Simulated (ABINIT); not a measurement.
## Rhodium: heat capacity C_V against temperature, fitted and tested on a withheld row

The database entry behind the starting cell differs from later determinations by our own check (an axis about 0.2 % short against later determinations), so it need not match the best structure at ambient conditions.

System: Rhodium, 1 Rh in the cell, space group Fm-3m. Cell as run: a = 2.675, b = 2.675, c = 2.675 Å, angles 60.0, 60.0, 60.0°, 1 atoms. From the study “Rhodium (Fm-3m): phonons and their coupling to the electrons”.

Method: DFT PBEsol, scalar-relativistic, plane waves, PseudoDojo norm-conserving pseudopotentials (ABINIT 10.8.3). Settings shared by all rows: cutoff 40 Ha, 12×12×12 k-mesh, nonlocal form Legendre, Gaussian occupations, smearing width 0.01 Ha, 4×4×4 q-mesh, DOS mesh 21×21×21. The base run prints -1.2 GPa, mostly the error of a finite basis; the relaxation, with a smoothed and higher cutoff, had brought the cell to rest. These are harmonic frequencies at zero temperature: anharmonic shifts and linewidths and thermal expansion are left out.

Harmonic thermodynamic functions per atom, summed over the density of states scaled to three modes an atom; melting is ignored.

Computed values, one withheld:

```
temperature (K)  heat capacity C_V (J/mol-atom/K)
              0                              0.00
             50                              4.65
            100                             14.65
            200                                 ?
            300                             23.37
            400                             24.04
            500                             24.36
            600                             24.54
            700                             24.64
            800                             24.71
            900                             24.76
           1000                             24.80
```

**Question.** Fit the rows given and predict the heat capacity C_V at temperature = 200 K.

**Law.** At high temperature the harmonic heat capacity approaches 3R as C_V = 3R (1 − Θ²/20T² + b/T⁴), a parabola in 1/T², with Θ the second-moment Debye temperature. Only rows above 0.85 × 3R are used. In symbols, C_V = c0 + c1 w + c2 w², w = 10⁴/T², with heat capacity C_V in J/mol-atom/K.

**Fit.** Least squares on 8 rows gives c0 = 24.9434, c1 = -14.8254 and c2 = 5.984.

```
temperature (K)         w  computed     fit  computed − fit
            300   0.11111     23.37  23.370           0.000
            400    0.0625     24.04  24.040           0.000
            500      0.04     24.36  24.360           0.000
            600  0.027778     24.54  24.536           0.004
            700  0.020408     24.64  24.643          -0.003
            800  0.015625     24.71  24.713          -0.003
            900  0.012346     24.76  24.761          -0.001
           1000      0.01     24.80  24.796           0.004
```

The intercept, 24.94, stands against 3R = 24.94 J/(mol K). From the linear term, Θ = √(−20 × 10⁴ c1 / c0) = 345 K.

**Prediction.** At temperature = 200 K, w = 0.25, so the law predicts 21.611 J/mol-atom/K. The computed value is 21.60 J/mol-atom/K, 0.011 below the prediction (0.1 % of it). The row lies beyond the fitted rows, so this is an extrapolation. The miss is 4.2 times the rms residual of the fit, 0.003.

Measured cost of this study's runs, whether or not they are used above (ABINIT, PBEsol, Rh, 1 atom, k-mesh 12×12×12, cutoff 40 Ha), on shared hosts:

| run | q-mesh | hardware | wall time |
| --- | --- | --- | --- |
| single point | – | 4 MPI ranks of Arm Neoverse V1 | 13 s |
| phonons by linear response | 4×4×4 | 4 MPI ranks of Arm Neoverse V1 | 55 min |
| phonon density of states | 4×4×4 | 1 thread of Arm Neoverse V1 | 0.71 s |

Each time is that of one step. Some steps read the files of earlier runs, which need not all be listed here.

[Host names and launcher messages were left out of these logs when they were recorded.]

[Logs are printed without paths, hosts, clocks, repeated set-up lines and the standing remarks that a program may print on its own settings, such as how far it seeks lower states.]

[Hosts, paths, dates, database ids (printed as entryN), source tags and the programs' standing remarks are cut or masked in the printed files.]
